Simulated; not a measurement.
# Collinear magnetic orders of K2NiO2

Does K2NiO2 prefer parallel or opposed moments?

Program: an electronic-structure code. Level of theory: LDA with U = 4.8 eV on Ni d; plane-wave spin-polarised DFT, collinear, default PAW files, self-consistent single point. Results are calculated unless marked as measured.

### Step 1. The starting structure

The structure is tetragonal, space group I4/mmm (No. 139). The conventional cell has a = 3.953 Å, b = 3.953 Å, c = 12.838 Å, α = 90.00°, β = 90.00°, γ = 90.00°. Nearest to K lie 5 O at 2.71 to 2.81 Å. Nearest to Ni lie 2 O at 1.69 Å. Nearest to O lie 1 Ni at 1.69 Å and 5 K at 2.71 to 2.81 Å. Farther neighbours and most contacts between anions are not listed.

Structure file:

```cif
data_structure
_symmetry_space_group_name_H-M 'P 1'
_symmetry_Int_Tables_number 1
_cell_length_a 7.0013
_cell_length_b 7.0013
_cell_length_c 7.0013
_cell_angle_alpha 147.206
_cell_angle_beta 147.206
_cell_angle_gamma 47.059
_cell_volume 100.30
loop_
_atom_site_label
_atom_site_type_symbol
_atom_site_fract_x
_atom_site_fract_y
_atom_site_fract_z
_atom_site_occupancy
K1 K 0.65740 0.65740 0.00000 1
K2 K 0.34260 0.34260 0.00000 1
Ni3 Ni 0.00000 0.00000 0.00000 1
O4 O 0.86860 0.86860 0.00000 1
O5 O 0.13140 0.13140 0.00000 1
```

### Step 2. Start 1: ferro +

The first start has every moment pointing the same way.

input.yaml

```yaml
crystal:
  lattice:
    - [-1.9764, 1.9764, 6.4192]
    - [1.9764, -1.9764, 6.4192]
    - [1.9764, 1.9764, -6.4192]
  atoms:
    - { symbol: K, position: [0.6574, 0.6574, 0.0] }
    - { symbol: K, position: [0.3426, 0.3426, 0.0] }
    - { symbol: Ni, position: [0.0, 0.0, 0.0], spin: 2.0 }
    - { symbol: O, position: [0.8686, 0.8686, 0.0] }
    - { symbol: O, position: [0.1314, 0.1314, 0.0] }
magnetization:
  spin_polarized: true
kpoints:
  mp_grid: { grid: [12, 12, 12] }
hamiltonian:
  xc: lda
  hubbard:
    sites: [{ species: Ni, l: d, u_eff: 4.8 }]
    projectors: ortho-atomic
scf:
  occupations: { method: fermi_dirac, width: 0.05 }
checkpoint:
  write: ground.run
  compress: false
  write_wavefunctions: false
  write_every: 100000
```

Command:

```bash
> dft run input.yaml --threads 4 --pin off --max-ram 8192MiB --backend cpu --events-out ev --progress --plain --runs-dir out
```

Numbers of over 12 decimals in the logs are rounded to 6 here.

Log:

```text
basis.fft_grid_basis auto: the FFT boxes are laid along the combinations [[1, 0, 1], [0, 1, 1], [0, 0, 1]] of the cell's own vectors, 3.953, 3.953 and 7.001 Å long. The dense box has 27×27×48 points. Along the cell's own vectors, as sized, it would have 48×48×48, 3.16 times as many. Of the 16 symmetry operations that the crystal satisfies within crystal.symmetry.tolerance (time reversal apart; of a slab, those that k [...]
Engine: dft, aarch64-unknown-linux-gnu
Pseudopotentials: kind: paw
Pseudopotential: K, paw, valence charge 9, recommended cutoff 420 eV (normal), K.paw
Pseudopotential: Ni, paw, valence charge 18, recommended cutoff 420 eV (normal), Ni.paw
Pseudopotential: O, paw, valence charge 6, recommended cutoff 420 eV (normal), O.paw
Functional definition: SPW92
  exchange = slater_x
  correlation = pw_c
Crystal: 5 atoms, lattice volume = 100.298 Å³
Basis set: ecut = 420 eV, 1977 PW (Γ), FFT grids on a1+a3, a2+a3, a3
Bands: 30, of which v1, the nominal top of the filled ones, is band 24 counted from 1 (23 counted from 0)
Symmetry: 16 space group operations
Space group: I4/mmm (ITA 139), of the structure as read, at distance tolerance 4.6e-5 Å
Magnetic group: BNS 139.531 (UNI 1191), of the structure as read, at distance tolerance 4.6e-5 Å
k-points: 163 of 1728
Non-local potential: K, projectors of the file, l = 0: 3, l = 1: 2, l = 2: 2
Non-local potential: Ni, projectors of the file, l = 0: 3, l = 1: 2, l = 2: 3, l = 3: 1
Non-local potential: O, projectors of the file, l = 0: 2, l = 1: 2, l = 2: 1
PAW form: soft (Blöchl's): semilocal exchange-correlation on the pseudo side does not see the compensation charge
PAW frozen core: K, regenerated for the run's functional, and the local potential with it (the file was generated under x = pbe(κ = 0.804, μ = 0.219515), c = pbe(β = 0.066725))
PAW frozen core: Ni, regenerated for the run's functional, and the local potential with it (the file was generated under x = pbe(κ = 0.804, μ = 0.219515), c = pbe(β = 0.066725))
PAW frozen core: O, regenerated for the run's functional, and the local potential with it (the file was generated under x = pbe(κ = 0.804, μ = 0.219515), c = pbe(β = 0.066725))
PAW one-centre angular grid: K, 110 points (default); XC on 64 Gauss nodes
PAW one-centre angular grid: Ni, 590 points (default); XC on 64 Gauss nodes
PAW one-centre angular grid: O, 110 points (default); XC on 64 Gauss nodes
Initial density: superposition of atomic densities (chi_scale 0.1, normalization cell, long waves kept (reshape's long-wave potential 0.05 eV rms))
Starting moments: Σ|m| = 2 μB on 1 of 5 sites
Initial wavefunctions: pseudopotential atomic-orbital guess
Functional: x = slater, c = lda
SCF iter   1: F=—  HF=-9876.157970 eV  |F-HF|=—  |Δ(HF+E_count)|=         —  Δρ=1.01e-1 (↑3.41e-2 ↓1.01e-1)  dr2=1.24e1  dr2_m=1.81e0  M=1.953 μB ∫|m|=2.127 μB  β_m=0.30  ethr=3.10e-3  ⟨swp⟩=8.7  Hψ=46429  notcnv=0
preconditioner: auto → Kerker (q_TF=auto, 2.413 Å⁻¹)  [metal: Δε(μ)=0.080 eV  Ē_g=12.351 eV  σ=0.050 eV  W_gap=0.37  n_scr=24 (ndim 8)  ℏωp=22.2 eV  f_vac=0.000  D(μ)=0.88/eV (n_scr^D=2)]
spin=Collinear: Kerker preconditioning applied to the charge; magnetization (m = ρ↑ − ρ↓) channel mixes plain (no charge-response kernel on spin).
SCF iter   2: F=—  HF=-9875.038615 eV  |F-HF|=—  |Δ(HF+E_count)|=    1.12e0  Δρ=4.78e-2 (↑2.65e-2 ↓4.78e-2)  dr2=2.86e0  dr2_m=3.47e-1  M=2.000 μB ∫|m|=2.251 μB  β_m=0.30  ethr=3.10e-3  ⟨swp⟩=3.0  Hψ=22748  notcnv=0  defer=326
preconditioner: auto → Resta (q_TF=auto, 2.413 Å⁻¹)  ε∞=4.2  [insulator: Δε(μ)=0.224 eV  Ē_g=12.355 eV  σ=0.050 eV  W_gap=0.65  n_scr=24 (ndim 8)  ℏωp=22.2 eV  f_vac=0.000  D(μ)=0.18/eV (n_scr^D=0)  ε∞_Penn≈4.2]
spin=Collinear: Resta preconditioning applied to the charge; magnetization (m = ρ↑ − ρ↓) channel mixes plain (no charge-response kernel on spin).
SCF iter   3: F=—  HF=-9874.964927 eV  |F-HF|=—  |Δ(HF+E_count)|=   7.37e-2  Δρ=3.17e-2 (↑1.20e-2 ↓3.17e-2)  dr2=8.48e-1  dr2_m=2.41e-1  M=2.000 μB ∫|m|=2.211 μB  β_m=0.30  ethr=3.10e-3  ⟨swp⟩=3.0  Hψ=18022  notcnv=0  defer=323
SCF iter   4: F=—  HF=-9874.927933 eV  |F-HF|=—  |Δ(HF+E_count)|=   3.70e-2  Δρ=1.65e-2 (↑1.01e-2 ↓1.65e-2)  dr2=2.25e-1  dr2_m=1.09e-1  M=2.000 μB ∫|m|=2.214 μB  β_m=1.00  ethr=1.77e-3  ⟨swp⟩=3.2  Hψ=18826  notcnv=0  defer=326
SCF iter   5: F=—  HF=-9874.972945 eV  |F-HF|=—  |Δ(HF+E_count)|=   4.50e-2  Δρ=3.64e-3 (↑3.64e-3 ↓3.41e-3)  dr2=2.49e-2  dr2_m=2.19e-3  M=2.000 μB ∫|m|=2.245 μB  β_m=0.30  ethr=4.68e-4  ⟨swp⟩=3.0  Hψ=19731  notcnv=0  defer=326
SCF iter   6: F=—  HF=-9875.029347 eV  |F-HF|=—  |Δ(HF+E_count)|=   5.64e-2  Δρ=1.25e-3 (↑1.22e-3 ↓1.25e-3)  dr2=3.43e-3  dr2_m=9.79e-4  M=2.000 μB ∫|m|=2.237 μB  β_m=1.00  ethr=5.18e-5  ⟨swp⟩=2.0  Hψ=17843  notcnv=0  defer=326
SCF iter   7: F=—  HF=-9875.060017 eV  |F-HF|=—  |Δ(HF+E_count)|=   3.07e-2  Δρ=1.03e-3 (↑6.64e-4 ↓1.03e-3)  dr2=2.90e-3  dr2_m=1.04e-4  M=2.000 μB ∫|m|=2.234 μB  β_m=1.00  ethr=7.16e-6  ⟨swp⟩=2.5  Hψ=15937  notcnv=0  defer=326
SCF iter   8: F=—  HF=-9875.077194 eV  |F-HF|=—  |Δ(HF+E_count)|=   1.72e-2  Δρ=1.31e-3 (↑3.05e-4 ↓1.31e-3)  dr2=1.64e-3  dr2_m=3.02e-4  M=2.000 μB ∫|m|=2.227 μB  β_m=0.30  ethr=6.04e-6  ⟨swp⟩=2.2  Hψ=15914  notcnv=0  defer=326
SCF iter   9: F=—  HF=-9875.086398 eV  |F-HF|=—  |Δ(HF+E_count)|=   9.20e-3  Δρ=7.94e-4 (↑2.84e-4 ↓7.94e-4)  dr2=1.07e-3  dr2_m=9.54e-5  M=2.000 μB ∫|m|=2.223 μB  β_m=1.00  ethr=3.42e-6  ⟨swp⟩=2.0  Hψ=13109  notcnv=0  defer=326
SCF iter  10: F=—  HF=-9875.091861 eV  |F-HF|=—  |Δ(HF+E_count)|=   5.46e-3  Δρ=7.73e-4 (↑4.18e-4 ↓7.73e-4)  dr2=1.43e-3  dr2_m=3.54e-5  M=2.000 μB ∫|m|=2.218 μB  β_m=1.00  ethr=2.24e-6  ⟨swp⟩=1.8  Hψ=10728  notcnv=0  defer=326
[...]
spin-set hold released at iteration 12 (site moments contracting): the magnetisation degrees of freedom join the quasi-Newton model from the next iteration; the mixer history was flushed
[...]
SCF 1 converged in 20 iterations: F = -9875.098867 eV  dr2 = 7.07e-10
  greatest PAW one-centre occupation: 1.002 electrons in one spin orbital (limit 2), on the Ni atom at site 2 (counted from 0), in its partial waves of l = 1
Symmetry: 8 space group operations
k-points: 280 of 1728
Initial density: read from a saved state, or passed on in memory by an earlier SCF of this step, an earlier step, the calling program or the single point that the run made first
Starting moments: Σ|m| = 2 μB on 1 of 5 sites; this step starts from the density that it was given
SCF iter   1: F=—  HF=-9874.521930 eV  |F-HF|=—  |Δ(HF+E_count)|=         —  Δρ=3.35e-2 (↑1.53e-5 ↓3.35e-2)  dr2=5.43e-1  dr2_m=2.58e-1  M=1.999 μB ∫|m|=2.189 μB  ethr=2.08e-6  ⟨swp⟩=1.3  Hψ=127557  notcnv=0
preconditioner: auto → Resta (q_TF=auto, 2.413 Å⁻¹)  ε∞=4.2  [insulator: Δε(μ)=0.255 eV  Ē_g=12.467 eV  σ=0.050 eV  W_gap=0.85  n_scr=24 (ndim 8)  ℏωp=22.2 eV  f_vac=0.095  D(μ)=0.10/eV (n_scr^D=0)  ε∞_Penn≈4.2]
spin=Collinear: Resta preconditioning applied to the charge; magnetization (m = ρ↑ − ρ↓) channel mixes plain (no charge-response kernel on spin).
SCF iter   2: F=—  HF=-9875.109748 eV  |F-HF|=—  |Δ(HF+E_count)|=         —  Δρ=8.76e-3 (↑2.54e-3 ↓8.76e-3)  dr2=1.15e-1  dr2_m=9.71e-3  M=2.000 μB ∫|m|=2.200 μB  ethr=2.08e-6  ⟨swp⟩=1.0  Hψ=84058  notcnv=0
SCF iter   3: F=—  HF=-9875.098881 eV  |F-HF|=—  |Δ(HF+E_count)|=   1.09e-2  Δρ=1.82e-4 (↑1.08e-4 ↓1.82e-4)  dr2=5.38e-5  dr2_m=2.00e-6  M=2.000 μB ∫|m|=2.204 μB  ethr=2.08e-6  ⟨swp⟩=1.0  Hψ=40657  notcnv=0
SCF iter   4: F=-9875.098867 eV  HF=-9875.098867 eV  |F-HF|=9.97e-10  |Δ(HF+E_count)|=   1.47e-5  Δρ=9.69e-7 (↑7.18e-7 ↓9.69e-7)  dr2=1.53e-9  dr2_m=9.12e-11  M=2.000 μB ∫|m|=2.204 μB  ethr=2.08e-10  ⟨swp⟩=2.0  Hψ=51767  notcnv=0
SCF iter   5: F=-9875.098867 eV  HF=-9875.098867 eV  |F-HF|=1.01e-9  |Δ(HF+E_count)|=  6.37e-11  Δρ=9.73e-7 (↑7.21e-7 ↓9.73e-7)  dr2=1.53e-9  dr2_m=9.23e-11  M=2.000 μB ∫|m|=2.204 μB  ethr=3.18e-12  ⟨swp⟩=1.4  Hψ=62644  notcnv=0
SCF 2 converged in 5 iterations: F = -9875.098867 eV  dr2 = 1.53e-9
SCF iter   1: F=—  HF=-9874.522711 eV  |F-HF|=—  |Δ(HF+E_count)|=         —  Δρ=3.36e-2 (↑7.56e-6 ↓3.36e-2)  dr2=5.45e-1  dr2_m=2.59e-1  M=2.000 μB ∫|m|=2.189 μB  ethr=2.08e-6  ⟨swp⟩=1.3  Hψ=126943  notcnv=0
preconditioner: auto → Resta (q_TF=auto, 2.413 Å⁻¹)  ε∞=4.2  [insulator: Δε(μ)=0.391 eV  Ē_g=12.467 eV  σ=0.050 eV  W_gap=0.94  n_scr=24 (ndim 8)  ℏωp=22.2 eV  f_vac=0.095  D(μ)=0.05/eV (n_scr^D=0)  ε∞_Penn≈4.2]
spin=Collinear: Resta preconditioning applied to the charge; magnetization (m = ρ↑ − ρ↓) channel mixes plain (no charge-response kernel on spin).
SCF iter   2: F=—  HF=-9875.107969 eV  |F-HF|=—  |Δ(HF+E_count)|=         —  Δρ=8.36e-3 (↑2.47e-3 ↓8.36e-3)  dr2=1.05e-1  dr2_m=8.76e-3  M=2.000 μB ∫|m|=2.200 μB  ethr=2.08e-6  ⟨swp⟩=1.0  Hψ=83613  notcnv=0
SCF iter   3: F=—  HF=-9875.098877 eV  |F-HF|=—  |Δ(HF+E_count)|=   9.09e-3  Δρ=1.90e-4 (↑1.08e-4 ↓1.90e-4)  dr2=5.21e-5  dr2_m=2.68e-6  M=2.000 μB ∫|m|=2.204 μB  ethr=2.08e-6  ⟨swp⟩=1.0  Hψ=40651  notcnv=0
SCF iter   4: F=-9875.098867 eV  HF=-9875.098867 eV  |F-HF|=6.69e-9  |Δ(HF+E_count)|=   1.04e-5  Δρ=1.50e-6 (↑1.44e-6 ↓1.50e-6)  dr2=7.82e-9  dr2_m=1.98e-10  M=2.000 μB ∫|m|=2.204 μB  ethr=2.08e-10  ⟨swp⟩=2.0  Hψ=51753  notcnv=0
SCF iter   5: F=-9875.098867 eV  HF=-9875.098867 eV  |F-HF|=6.78e-9  |Δ(HF+E_count)|=  6.73e-11  Δρ=1.51e-6 (↑1.45e-6 ↓1.51e-6)  dr2=7.92e-9  dr2_m=2.00e-10  M=2.000 μB ∫|m|=2.204 μB  ethr=1.63e-11  ⟨swp⟩=1.6  Hψ=60712  notcnv=0
SCF 3 converged in 5 iterations: F = -9875.098867 eV  dr2 = 7.92e-9
an SCF from another whole filling of 1 corrected shell (1 electron), with 8 of the crystal's symmetry operations given up (280 k-points in place of 163), reached no lower state that the run goes on to. This is no proof of a minimum. Whole fillings of corrected shells: 2 of 2 tried, 0 with no close
SCF converged after 20 iterations
Magnetization: 2.0000 μB (25.0000 up, 23.0000 down)
Absolute magnetization: 2.2037 μB (∫|ρ↑−ρ↓|, with the PAW one-centre terms)
Spin contamination: 0.0096 ħ² per cell (⟨S²⟩ above its minimum at these occupations)
Per-site moments (μB) at R_I (Å): [(0.00312988, 1.118481408), (0.00312988, 1.118481), (1.268700, 0.695873), (0.257224, 0.695873), (0.257224, 0.695873376)]
Free energy (F): -9875.098867 eV
Harris-Foulkes:  -9875.098867 eV  (|F-HF|=3.82e-11)
Internal energy: -9875.098867 eV  (E = F + TS)
E sigma→0 (E₀):  -9875.098867 eV
Fermi energy:    4.721173 eV
--- Per-component energies (eV) ---
  E_band       = -759.245374
  E_kinetic    = 1129.739192
  E_local      = -7488.172047  (includes V_loc(G=0)·N_el)
  E_nonlocal   = 766.155898
  E_hartree    = 3058.789310
  E_xc         = -492.965407
  E_vxc        = -619.653440  (∫ρ·V_xc dr)
  E_hubbard    = 1.704386  (on-site DFT+U / exact-exchange correction)
  E_vhub       = -16.916001  (the Hubbard potential's part of the band-sum identity)
  E_paw        = -3336.250707  (= ΣΔE_a)
  E_vpaw       = -647.982006  (= ΣTr[D̂ρ^β])
  E_aug_tail   = 0.005514  (compensation charges beyond the density's cutoff)
  E_ewald      = -3515.247970
  E_core_change = 1.142963  (= ΣΔE_core)
  E_smearing   = -0.000000  (= −TS)
  E_closure    = 0.000000  (closes the sum)
  Σ components = -9875.098867   (vs F -9875.098867, Δ=0.00e0)
Occupation matrices written to <dir>
```

It took 3.6 min on 4 threads of Arm Neoverse V2, shared host; peak memory 3.6 GiB; 14 min of CPU time.

Site moment by atom:

```
atom  site moment (μB)
  K1              0.00
  K2              0.00
 Ni3              1.27
  O4              0.26
  O5              0.26
```

The run ends ferromagnetic, with moments up to 1.27 μB.

### Step 3. Start 2: antiferro q=(0,0,1/2) +−

Wavevectors q are in fractions of the reciprocal vectors of the first cell as typed.

Opposed moments come next; the k mesh has the same density, so that energies compare.

To compare like with like, the orbital state of the lowest run so far is carried over.

This order needs a doubled cell of 10 atoms.

input.yaml

```yaml
crystal:
  lattice:
    - [-1.9764, 1.9764, 6.4192]
    - [1.9764, -1.9764, 6.4192]
    - [3.9528, 3.9528, -12.8384]
  atoms:
    - { symbol: K, position: [0.6574, 0.6574, 0.0] }
    - { symbol: K, position: [0.6574, 0.6574, 0.5] }
    - { symbol: K, position: [0.3426, 0.3426, 0.0] }
    - { symbol: K, position: [0.3426, 0.3426, 0.5] }
    - { symbol: Ni, position: [0.0, 0.0, 0.0], spin: 2.0 }
    - { symbol: Ni, position: [0.0, 0.0, 0.5], spin: -2.0 }
    - { symbol: O, position: [0.8686, 0.8686, 0.0] }
    - { symbol: O, position: [0.8686, 0.8686, 0.5] }
    - { symbol: O, position: [0.1314, 0.1314, 0.0] }
    - { symbol: O, position: [0.1314, 0.1314, 0.5] }
magnetization:
  spin_polarized: true
kpoints:
  mp_grid: { grid: [12, 12, 6] }
hamiltonian:
  xc: lda
  hubbard:
    occupation_matrices:
      a2_more:
        matrix:
          - [0.8938, 0.0, 0.0, 0.0, 0.0]
          - [0.0, 0.9975, 0.0, 0.0, 0.0]
          - [0.0, 0.0, 0.9975, 0.0, 0.0]
          - [0.0, 0.0, 0.0, 0.9971, 0.0]
          - [0.0, 0.0, 0.0, 0.0, 0.9965]
      a2_less:
        matrix:
          - [0.8557, 0.0, 0.0, 0.0, 0.0]
          - [0.0, 0.3719, 0.0, 0.0, 0.0]
          - [0.0, 0.0, 0.3719, 0.0, 0.0]
          - [0.0, 0.0, 0.0, 0.9939, 0.0]
          - [0.0, 0.0, 0.0, 0.0, 0.9929]
    sites:
      - { site: 4, l: d, u_eff: 4.8, starting_ns: [{ spin: up, occupation_matrix: a2_more }, { spin: down, occupation_matrix: a2_less }] }
      - { site: 5, l: d, u_eff: 4.8, starting_ns: [{ spin: up, occupation_matrix: a2_less }, { spin: down, occupation_matrix: a2_more }] }
    projectors: ortho-atomic
scf:
  occupations: { method: fermi_dirac, width: 0.05 }
  lower_state_search: "off"
checkpoint:
  write: ground.run
  compress: false
  write_wavefunctions: false
  write_every: 100000
```

Log:

```text
[...]
Crystal: 10 atoms, lattice volume = 200.595 Å³
Basis set: ecut = 420 eV, 3927 PW (Γ), FFT grids on a1+a2+a3, a2, −a1+a2
Bands: 60, of which v1, the nominal top of the filled ones, is band 48 counted from 1 (47 counted from 0)
Symmetry: 8 space group operations
[...]
k-points: 154 of 864
[...]
Starting moments: Σ|m| = 4 μB on 2 of 10 sites
Starting magnetic order: antiferromagnet; a translation exchanges its spin sublattices: spin-degenerate at every k-point
[...]
SCF iter   1: F=—  HF=-19753.843888 eV  |F-HF|=—  |Δ(HF+E_count)|=         —  Δρ=6.49e-2 (↑6.49e-2 ↓6.49e-2)  dr2=1.82e1  dr2_m=2.35e0  M=0.000 μB ∫|m|=4.032 μB  β_m=0.30  ethr=3.10e-3  ⟨swp⟩=7.3  Hψ=36810  notcnv=0  defer=215
[...]
SCF iter  16: F=-19750.208977 eV  HF=-19750.208977 eV  |F-HF|=2.68e-9  |Δ(HF+E_count)|=   1.48e-7  Δρ=8.22e-7 (↑8.22e-7 ↓8.22e-7)  dr2=3.49e-9  dr2_m=1.35e-10  M=0.000 μB ∫|m|=4.377 μB  ethr=2.52e-11  ⟨swp⟩=1.0  Hψ=26104  notcnv=0
SCF 1 converged in 16 iterations: F = -19750.208977 eV  dr2 = 3.49e-9
[...]
SCF converged after 16 iterations
an eigenvalue changed by more than its tolerance at an iteration that met the thresholds in force, so the SCF went on 2 times, its first undamped step at iteration 14: the last check found none over its tolerance
Magnetization: 0.0000 μB (48.0000 up, 48.0000 down)
Absolute magnetization: 4.3765 μB (∫|ρ↑−ρ↓|, with the PAW one-centre terms)
[...]
Per-site moments (μB) at R_I (Å): [(0.00023478, 1.118481408), (-0.00023478, 1.118481408), (0.00023478, 1.118481), (-0.00023478, 1.118481), (1.273246, 0.695873), (-1.273246, 0.695873), (0.261025, 0.695873), (-0.261025, 0.695873), (0.261025, 0.695873376), (-0.261025, 0.695873)]
Free energy (F): -19750.208977 eV
[...]
Internal energy: -19750.208977 eV  (E = F + TS)
E sigma→0 (E₀):  -19750.208977 eV
Fermi energy:    4.669891 eV
[...]
--- Specified on-site occupations, and those of the state reported ---
  electrons in the specified blocks: 16.9374 specified, 16.9383 found
  site 4 (l=d) ↓: largest change of an orbital's occupation 0.0027; electrons 3.5863 specified, 3.5852 found; spectral distance 0.0030
  site 5 (l=d) ↑: largest change of an orbital's occupation 0.0027; electrons 3.5863 specified, 3.5852 found; spectral distance 0.0030
[...]
Occupation matrices written to <dir>
```

Wall time 46 s (4 threads); peak memory 2.6 GiB.

Site moment by atom:

```
atom  site moment (μB)
  K1              0.00
  K2              0.00
  K3              0.00
  K4              0.00
 Ni5              1.27
 Ni6             -1.27
  O7              0.26
  O8             -0.26
  O9              0.26
 O10             -0.26
```

The run ends antiferromagnetic, with moments up to 1.27 μB, 1.12 meV an atom below the first run in free energy.

[end of part 1 of 2]

[Logs and program files are shortened in this print: banners, set-up blocks, solver, clock and traceback lines can be left out without a mark of their own.]

[Logs are printed without paths, hosts, clocks, repeated set-up lines and the standing remarks that a program may print on its own settings, such as how far it seeks lower states.]

[Hosts, paths, dates, database ids (printed as entryN), source tags and the programs' standing remarks are cut or masked in the printed files.]

[Where a cell is said to come from a database of computed structures, the database is the Materials Project.]
